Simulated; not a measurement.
# Sensitivity of the G0W0 gap of Bi2C3N6 (R32)

Aim: change settings of a G0W0 run on Bi2C3N6 (R32) and see what moves.

Program: an electronic-structure code. Level of theory: G0W0 on PBE, plane waves, PAW; PAW set soft_1. Results are calculated unless marked as measured.

## 1. The starting structure

The structure is trigonal, space group R32 (No. 155). Conventional cell: a = 6.768 Å, b = 6.768 Å, c = 15.282 Å, α = 90.00°, β = 90.00°, γ = 120.00°. Bi has 6 N at 2.45 to 2.49 Å nearest. Nearest to C lie 2 N at 1.23 Å. Nearest to N lie 1 C at 1.23 Å and 2 Bi at 2.45 to 2.49 Å. Farther neighbours and most contacts between anions are not listed.

Structure file:

```xyz
11
Lattice="3.3842 1.9539 5.0940 -3.3842 1.9539 5.0940 0.0000 -3.9078 5.0940" Properties=species:S:1:pos:R:3 pbc="T T T"
Bi    0.0000    0.0000    2.6731
Bi    0.0000    0.0000   12.6090
C    -2.4522    0.3396    5.0940
C     1.5202    1.9539    5.0940
C     0.9320   -2.2935    5.0940
N    -2.0430   -0.5956   11.3238
N     0.5057    2.0670   11.3238
N     1.5373   -1.4715   11.3238
N     0.5057   -2.0670    3.9583
N     1.5373    1.4715    3.9583
N    -2.0430    0.5956    3.9583
```

The cell and positions are those that the Materials Project relaxed with its own functionals (PBE, PBE+U or r2SCAN), kept fixed. Spin-orbit coupling is left out unless a step names it.

## 2. The base run: 2×2×2 mesh, 472 empty bands, screening to 102 eV, PAW set soft_1 files

Now the one-shot GW correction: screening in the RPA, then the self-energy of the levels asked for. This step takes PAW set soft_1 files.

input.yaml reads:

```yaml
crystal:
  lattice:
    - [3.3842464878, 1.9538956208, 5.0940350304]
    - [-3.3842464878, 1.9538956208, 5.0940350304]
    - [0.0, -3.9077912415, 5.0940350304]
  atoms:
    - { symbol: Bi, position: [0.17491781, 0.17491781, 0.17491781] }
    - { symbol: Bi, position: [0.82508219, 0.82508219, 0.82508219] }
    - { symbol: C, position: [0.0, 0.72460066, 0.27539934] }
    - { symbol: C, position: [0.72460066, 0.27539934, 0.0] }
    - { symbol: C, position: [0.27539934, 0.0, 0.72460066] }
    - { symbol: "N", position: [0.38835078, 0.99201894, 0.84259242] }
    - { symbol: "N", position: [0.99201894, 0.84259242, 0.38835078] }
    - { symbol: "N", position: [0.84259242, 0.38835078, 0.99201894] }
    - { symbol: "N", position: [0.15740758, 0.00798106, 0.61164922] }
    - { symbol: "N", position: [0.61164922, 0.15740758, 0.00798106] }
    - { symbol: "N", position: [0.00798106, 0.61164922, 0.15740758] }
kpoints:
  mp_grid: { grid: [2, 2, 2] }
hamiltonian:
  xc: pbe
  pseudopotentials: { kind: paw, paw: { folder: soft_1 } }
scf:
  occupations: { method: fixed }
gw:
  n_empty_bands: 472
  ecut_chi: 102
  qp_bands: [v3, c3]
  qp_kpoints: band_edges
  screening: { model: contour_deformation }
```

Started as:

```
dft run input.yaml --threads 2 --pin off --max-ram 92160MiB --backend cuda --events-out ev --progress --plain --runs-dir out --devices 1 --max-vram 13GiB
```

Numbers of over 12 decimals in the logs are rounded to 6 here.

Output:

```text
GPUs: using 1 of 1 available (devices: 1).
Engine: dft, x86_64-unknown-linux-gnu
Pseudopotentials: kind: paw
Pseudopotential: Bi, paw, valence charge 15, recommended cutoff 420 eV (normal), soft_1/Bi.paw
Pseudopotential: C, paw, valence charge 4, recommended cutoff 420 eV (normal), soft_1/C.paw
Pseudopotential: N, paw, valence charge 5, recommended cutoff 420 eV (normal), soft_1/N.paw
Functional definition: PBE
  parameter kappa = 0.804
  parameter beta = 0.066725
  exchange = pbe_x(kappa = kappa, mu = beta*pi^2/3)
  correlation = pbe_c(beta = beta)
device memory: the entry about to start is reckoned to put 2.3 GiB on a device that reports 59.6 GiB free (of which the cap on the GPU budget leaves the run 13.0 GiB)
GPU FFT provider: cuFFT
GPU libraries: cuBLAS 13.8.2, cuFFT 12.4.0, cuSOLVER 12.3.4
Crystal: 11 atoms, lattice volume = 202.105 Å³
Basis set: ecut = 420 eV, 3959 PW (Γ)
Bands: 47, of which v1, the nominal top of the filled ones, is band 36 counted from 1 (35 counted from 0)
Symmetry: 6 space group operations
Space group: R32 (ITA 155), of the structure as read, at distance tolerance 5.9e-5 Å
k-points: 4 of 8
Non-local potential: Bi, projectors of the file, l = 0: 2, l = 1: 2, l = 2: 2, l = 3: 1
Non-local potential: C, projectors of the file, l = 0: 2, l = 1: 2, l = 2: 1
Non-local potential: N, projectors of the file, l = 0: 2, l = 1: 2, l = 2: 1
PAW form: soft (Blöchl's): semilocal exchange-correlation on the pseudo side does not see the compensation charge
PAW one-centre angular grid: Bi, 590 points (default); XC on 64 Gauss nodes
PAW one-centre angular grid: C, 110 points (default); XC on 64 Gauss nodes
PAW one-centre angular grid: N, 110 points (default); XC on 64 Gauss nodes
Initial density: superposition of atomic densities (chi_scale 0.1, normalization cell, long waves kept (reshape's long-wave potential 0.07 eV rms))
Initial wavefunctions: pseudopotential atomic-orbital guess
GPU buffer pool allocated for 91125 grid points (all kernels)
GPU transforms: local potential and band sums: pruned to the plane-wave sphere, on 45×45×45
Functional: x = pbe(κ = 0.804, μ = 0.219515), c = pbe(β = 0.066725)
SCF iter   1: F=—  HF=-27857.756828 eV  |F-HF|=—  |Δ(HF+E_count)|=         —  Δρ=9.23e-2  dr2=1.83e1  ethr=3.10e-3  ⟨swp⟩=5.0  Hψ=697  notcnv=0  defer=35
preconditioner: auto → Resta (q_TF=auto, 2.297 Å⁻¹)  ε∞=2.7  [insulator: Δε(μ)=3.113 eV  Ē_g=16.990 eV  n_scr=50 (ndim 8)  ℏωp=22.2 eV  f_vac=0.173  ε∞_Penn≈2.7]
SCF iter   2: F=—  HF=-27852.688545 eV  |F-HF|=—  |Δ(HF+E_count)|=    5.07e0  Δρ=3.87e-2  dr2=1.82e0  ethr=3.10e-3  ⟨swp⟩=3.5  Hψ=416  notcnv=0  defer=34
SCF iter   3: F=—  HF=-27852.301832 eV  |F-HF|=—  |Δ(HF+E_count)|=   3.87e-1  Δρ=1.63e-2  dr2=4.62e-1  ethr=2.53e-3  ⟨swp⟩=2.0  Hψ=272  notcnv=0  defer=34
[...]
NSCF: frozen V_eff on 1 k-points
device memory: the entry about to start is reckoned to put 1.0 GiB on a device that reports 57.6 GiB free (of which the cap on the GPU budget leaves the run 13.0 GiB)
NSCF: frozen V_eff on 1 k-points
SCF converged after 9 iterations
Free energy (F): -27852.242722 eV
Harris-Foulkes:  -27852.242722 eV  (|F-HF|=5.96e-8)
Internal energy: -27852.242722 eV  (E = F + TS)
E sigma→0 (E₀):  -27852.242722 eV
Fermi energy:    4.171539 eV
--- Per-component energies (eV) ---
  E_band       = -553.560499
  E_kinetic    = 1522.357419
  E_local      = -6264.894120  (includes V_loc(G=0)·N_el)
  E_nonlocal   = 1104.797566
  E_hartree    = 2341.644048
  E_xc         = -793.949538
  E_vxc        = -876.561319  (∫ρ·V_xc dr)
  E_paw        = -22387.737002  (= ΣΔE_a)
  E_vpaw       = -722.551143  (= ΣTr[D̂ρ^β])
  E_aug_tail   = 0.005795  (compensation charges beyond the density's cutoff)
  E_ewald      = -3374.466889
  E_smearing   = -0.000000  (= −TS)
  E_closure    = -0.000000  (closes the sum)
  Σ components = -27852.242722   (vs F -27852.242722, Δ=0.00e0)
--- Band table (eV) ---
  k-point 0: bands = [... 32 lower, 2.3598, 3.3837, 3.3837, 4.1715, 7.1611, 7.2961, 7.2961, 7.7523, ... 7 higher]
  k-point 1: bands = [... 32 lower, 2.5413, 2.9832, 3.2995, 3.3265, 6.6980, 6.9124, 7.3446, 7.8139, ... 7 higher]
  k-point 2: bands = [... 32 lower, 2.5548, 2.8732, 3.2728, 3.6653, 6.3604, 6.7965, 7.2673, 7.8547, ... 7 higher]
  k-point 3: bands = [... 32 lower, 2.1694, 3.0040, 3.0040, 3.8700, 6.2962, 6.2962, 6.7387, 7.9708, ... 7 higher]
--- G₀W₀: contour deformation, 6 samples at zero and on the imaginary axis and 1 off it, 8 q-points, 472 empty bands' worth ---
  eigenvalues of the whole cell's RPA ε∞ on this k-mesh (on a slab, of 1 + 4πα/V) = 3.7077, 3.7077, 7.5469; static W/v taken at q = 0 is 0.210216
  bands read: the sum over 508 bands ends inside a degenerate multiplet in 1 slot, whose members it reads at an even weight; the widest, k=3: bands 508 to 509 (counted from 1) at 1/2 each
  gw.qp_kpoints: band_edges: 4 of 4 stored k-points solved, in 1 pass; an edge of the gap read off the rows below is read off those points alone
    ik  band        ε_KS         Σx   Σc(E_QP)       V_xc       Z   E_QP_lin       E_QP  E_QP is
     0    34      3.3837   -20.5689     2.8501   -17.3733  0.7175     3.0355     3.0383  root
     0    35      3.3837   -20.5689     2.8501   -17.3733  0.7175     3.0355     3.0383  root
     0    36      4.1715   -20.0487     1.8347   -17.9858  0.7398     3.9425     3.9434  root
     0    37      7.1611   -10.4563    -3.8201   -15.0828  0.7595     7.9811     7.9675  root
     0    38      7.2961   -10.3780    -3.7419   -14.8000  0.7577     7.9864     7.9762  root
     0    39      7.2961   -10.3780    -3.7419   -14.8000  0.7577     7.9864     7.9762  root
     1    34      2.9832   -19.8526     2.7074   -16.7351  0.7208     2.5687     2.5730  root
     1    35      3.2995   -20.2073     2.6565   -17.1618  0.7227     2.9068     2.9104  root
[...]
3    36      3.8700   -20.0418     2.5188   -17.1674  0.7267     3.5116     3.5143  root
     3    37      6.2962    -9.7774    -3.4554   -13.8024  0.7710     6.8713     6.8657  root
     3    38      6.2962    -9.7774    -3.4554   -13.8024  0.7710     6.8713     6.8657  root
     3    39      6.7387    -8.9533    -3.5977   -12.9786  0.7815     7.1693     7.1662  root
```

Run time: 15 s. Hardware: 1 × NVIDIA H100 80GB HBM3 (shared by 6 runs) with 2 threads of AMD EPYC 7R13 (Zen 3), shared host; peak memory 1.4 GiB; 9.4 s of CPU time.

Numbers from this step:

| Quantity | Value |
| --- | --- |
| bands summed | 508 |
| RPA ε∞ on this mesh (eigenvalues) | 3.708, 3.708, 7.547 |
| plane waves in the screening matrix | 489 |
| q-points in the mesh | 8 |
| G0W0 gap on the mesh | 2.922 eV |
| k of the valence top | 0, 0, 0 |
| k of the conduction bottom | -0.5, -0.5, -0.5 |
| starting gap on the mesh | 2.125 eV |
| Z at the valence top | 0.7398 |
| Z at the conduction bottom | 0.7710 |
| least direct G0W0 gap on the computed points | 3.351 eV |

The gap on the mesh goes from 2.12 eV to 2.92 eV, a correction of +0.80 eV. Between the two edge states, bare exchange in place of the xc potential would open the gap by 6.09 eV, and correlation takes back 5.29 eV.

## 3. Variant: accuracy level

input.yaml: that of step 2 with these lines changed.

```diff
@@ -25,4 +25,4 @@
 gw:
-  n_empty_bands: 472
-  ecut_chi: 102
+  n_empty_bands: 458
+  ecut_chi: 100
   qp_bands: [v3, c3]
@@ -30 +30,2 @@
   screening: { model: contour_deformation }
+accuracy: high
```

Output:

```text
GPUs: using 1 of 1 available (devices: 1).
[...]
GPU FFT provider: cuFFT
GPU libraries: cuBLAS 13.8.2, cuFFT 12.4.0, cuSOLVER 12.3.4
Crystal: 11 atoms, lattice volume = 202.105 Å³
Basis set: ecut = 420 eV, 3959 PW (Γ)
Bands: 47, of which v1, the nominal top of the filled ones, is band 36 counted from 1 (35 counted from 0)
[... 1 set-up line as in the run before ...]
[...]
k-points: 4 of 8
[...]
GPU buffer pool allocated for 125000 grid points (all kernels)
[...]
SCF iter   1: F=—  HF=-27857.756841 eV  |F-HF|=—  |Δ(HF+E_count)|=         —  Δρ=9.23e-2  dr2=1.83e1  ethr=3.10e-3  ⟨swp⟩=5.0  Hψ=697  notcnv=0  defer=35
[...]
SCF iter   9: F=-27852.242754 eV  HF=-27852.242754 eV  |F-HF|=5.95e-8  |Δ(HF+E_count)|=   3.22e-7  Δρ=3.01e-6  dr2=3.03e-8  ethr=1.39e-10  ⟨swp⟩=11.8  Hψ=857  notcnv=0
SCF 1 converged in 9 iterations: F = -27852.242754 eV  dr2 = 3.03e-8
[...]
NSCF: frozen V_eff on 4 k-points
[...]
G₀W₀ screening: q 1/4
[... further progress lines ...]
[...]
SCF converged after 9 iterations
Free energy (F): -27852.242754 eV
[...]
Internal energy: -27852.242754 eV  (E = F + TS)
E sigma→0 (E₀):  -27852.242754 eV
Fermi energy:    4.171537 eV
[...]
--- Band table (eV) ---
  k-point 0: bands = [... 32 lower, 2.3598, 3.3837, 3.3837, 4.1715, 7.1611, 7.2961, 7.2961, 7.7523, ... 7 higher]
  k-point 1: bands = [... 32 lower, 2.5413, 2.9832, 3.2995, 3.3265, 6.6980, 6.9124, 7.3446, 7.8138, ... 7 higher]
  k-point 2: bands = [... 32 lower, 2.5548, 2.8732, 3.2728, 3.6653, 6.3604, 6.7965, 7.2673, 7.8547, ... 7 higher]
  k-point 3: bands = [... 32 lower, 2.1694, 3.0040, 3.0040, 3.8699, 6.2962, 6.2962, 6.7387, 7.9708, ... 7 higher]
[...]
0    34      3.3837   -20.5689     2.8601   -17.3733  0.7177     3.0457     3.0483  root
     0    35      3.3837   -20.5689     2.8601   -17.3733  0.7177     3.0457     3.0483  root
     0    36      4.1715   -20.0487     1.8461   -17.9858  0.7400     3.9540     3.9548  root
     0    37      7.1611   -10.4563    -3.8098   -15.0828  0.7596     7.9916     7.9778  root
     0    38      7.2961   -10.3780    -3.7327   -14.8000  0.7578     7.9958     7.9854  root
     0    39      7.2961   -10.3780    -3.7327   -14.8000  0.7578     7.9958     7.9854  root
     1    34      2.9832   -19.8526     2.7167   -16.7351  0.7210     2.5783     2.5823  root
     1    35      3.2995   -20.2073     2.6663   -17.1618  0.7228     2.9169     2.9203  root
[...]
3    36      3.8699   -20.0418     2.5289   -17.1674  0.7268     3.5220     3.5245  root
     3    37      6.2962    -9.7774    -3.4468   -13.8024  0.7711     6.8801     6.8744  root
     3    38      6.2962    -9.7774    -3.4468   -13.8024  0.7711     6.8801     6.8744  root
     3    39      6.7387    -8.9533    -3.5913   -12.9786  0.7816     7.1758     7.1726  root
```

The job ended after 11 s (1 × NVIDIA H100 80GB HBM3 (shared by 6 runs) with 2 threads; peak memory 1.3 GiB; 10 s of CPU time).

The G0W0 gap on the mesh is 2.920 eV.

Against the base:

```
              setting  base  variant
          empty bands   472      458
screening cutoff (eV)   102      100
             accuracy     -     high
```

```
                                    quantity  variant   base
                    starting gap on the mesh    2.125  2.125
                        G0W0 gap on the mesh    2.920  2.922
least direct G0W0 gap on the computed points    3.350  3.351
                        Z at the valence top    0.740  0.740
                  Z at the conduction bottom    0.771  0.771
```

## 4. Variant: no symmetry

input.yaml: that of step 3 with these lines changed.

```diff
@@ -17,2 +17,3 @@
     - { symbol: "N", position: [0.00798106, 0.61164922, 0.15740758] }
+  symmetry: { detect: false }
 kpoints:
@@ -25,4 +26,4 @@
 gw:
-  n_empty_bands: 458
-  ecut_chi: 100
+  n_empty_bands: 213
+  ecut_chi: 60
   qp_bands: [v3, c3]
@@ -30,2 +31 @@
   screening: { model: contour_deformation }
-accuracy: high
```

Output:

```text
GPUs: using 1 of 1 available (devices: 1).
[...]
GPU FFT provider: cuFFT
GPU libraries: cuBLAS 13.8.2, cuFFT 12.4.0, cuSOLVER 12.3.4
Crystal: 11 atoms, lattice volume = 202.105 Å³
Basis set: ecut = 420 eV, 3959 PW (Γ)
Bands: 47, of which v1, the nominal top of the filled ones, is band 36 counted from 1 (35 counted from 0)
Symmetry: 1 space group operations
k-points: 8
[...]
GPU buffer pool allocated for 91125 grid points (all kernels)
[...]
SCF iter   1: F=—  HF=-27857.757325 eV  |F-HF|=—  |Δ(HF+E_count)|=         —  Δρ=9.23e-2  dr2=1.83e1  ethr=3.10e-3  ⟨swp⟩=5.0  Hψ=1368  notcnv=0  defer=71
[...]
SCF iter  11: F=-27852.242722 eV  HF=-27852.242722 eV  |F-HF|=5.64e-8  |Δ(HF+E_count)|=   2.02e-7  Δρ=4.74e-6  dr2=4.36e-8  ethr=1.39e-10  ⟨swp⟩=11.1  Hψ=1738  notcnv=0
SCF 1 converged in 11 iterations: F = -27852.242722 eV  dr2 = 4.36e-8
[...]
G₀W₀ screening: q 1/8
[... further progress lines ...]
[...]
SCF converged after 11 iterations
Free energy (F): -27852.242722 eV
[...]
Internal energy: -27852.242722 eV  (E = F + TS)
E sigma→0 (E₀):  -27852.242722 eV
Fermi energy:    4.171516 eV
[...]
--- Band table (eV; the first three rows and the last of 8) ---
  k-point 0: bands = [... 32 lower, 2.3598, 3.3837, 3.3837, 4.1715, 7.1611, 7.2961, 7.2961, 7.7523, ... 7 higher]
  k-point 1: bands = [... 32 lower, 2.5413, 2.9831, 3.2994, 3.3265, 6.6980, 6.9124, 7.3446, 7.8139, ... 7 higher]
  k-point 2: bands = [... 32 lower, 2.5413, 2.9831, 3.2994, 3.3265, 6.6980, 6.9124, 7.3446, 7.8138, ... 7 higher]
  k-point 7: bands = [... 32 lower, 2.1694, 3.0040, 3.0040, 3.8699, 6.2962, 6.2962, 6.7387, 7.9708, ... 7 higher]
[...]
0    34      3.3837   -20.5689     3.1577   -17.3733  0.7232     3.3458     3.3459  root
     0    35      3.3837   -20.5689     3.1577   -17.3733  0.7232     3.3458     3.3459  root
     0    36      4.1715   -20.0487     2.1785   -17.9858  0.7455     4.2869     4.2872  root
     0    37      7.1611   -10.4563    -3.5013   -15.0828  0.7636     8.3150     8.2864  root
     0    38      7.2961   -10.3780    -3.4534   -14.8001  0.7613     8.2871     8.2647  root
     0    39      7.2961   -10.3780    -3.4534   -14.8001  0.7613     8.2871     8.2647  root
     1    34      2.9831   -19.8526     2.9897   -16.7351  0.7260     2.8549     2.8553  root
     1    35      3.2994   -20.2073     2.9495   -17.1618  0.7281     3.2032     3.2035  root
[...]
7    36      3.8699   -20.0419     2.8277   -17.1674  0.7321     3.8232     3.8232  root
     7    37      6.2962    -9.7774    -3.1839   -13.8024  0.7741     7.1502     7.1372  root
     7    38      6.2962    -9.7774    -3.1839   -13.8024  0.7741     7.1502     7.1372  root
     7    39      6.7387    -8.9534    -3.4220   -12.9786  0.7846     7.3484     7.3419  root
```

Run time: 19 s. Hardware: 1 × NVIDIA H100 80GB HBM3 (shared by 6 runs) with 2 threads; peak memory 1.2 GiB; 12 s of CPU time.

The G0W0 gap on the mesh is 2.801 eV.

Against the base:

```
              setting  base  variant
          empty bands   472      213
screening cutoff (eV)   102       60
   symmetry detection     -    false
```

```
                                    quantity  variant   base
                    starting gap on the mesh    2.125  2.125
                        G0W0 gap on the mesh    2.801  2.922
least direct G0W0 gap on the computed points    3.314  3.351
                        Z at the valence top    0.746  0.740
                  Z at the conduction bottom    0.778  0.771
```

## 5. Outcome

| Item | Value |
| --- | --- |
| base | 2.92 eV, 15 s |
| accuracy level | 2.92 eV, 11 s |
| no symmetry | 2.80 eV, 19 s |

**Reading.** Accuracy level: the gap moves by −0.003 eV. The variant differs from the base in empty bands, screening cutoff and accuracy together, so the change can't be laid to one of them. No symmetry: the gap moves by −0.12 eV. The variant differs from the base in empty bands, screening cutoff and symmetry detection together, so the change can't be laid to one of them. Symmetry itself changes the cost, not the physics. All runs here use a coarse mesh and modest cutoffs; they test settings and are not final values. The 2×2×2 mesh is coarse for this cell (its supercell is 13 Å along the shortest edge). The RPA ε∞ on it, from the PBE start, is 3.71 and 7.55; such meshes misread the long-range screening, most where the gap is narrow. Where an edge is built on 6p states of lead, bismuth or thallium, scalar-relativistic gaps usually stand too wide, by a few tenths to over one eV. The many-body steps are scalar-relativistic: spin-orbit coupling is not in them.

[Paths, hosts, dates, memory and timing lines, banners, echoed tables and standing remarks are left out of the program output.]

[Logs are printed without paths, hosts, clocks, repeated set-up lines and the standing remarks that a program may print on its own settings, such as how far it seeks lower states.]

[Runs of the session that timed out or met a known fault of the program may be left out.]

[Cells called generated may have been cut or substituted from an entry of the Crystallography Open Database or the Materials Project.]

[Hosts, paths, dates, database ids (printed as entryN), source tags and the programs' standing remarks are cut or masked in the printed files.]
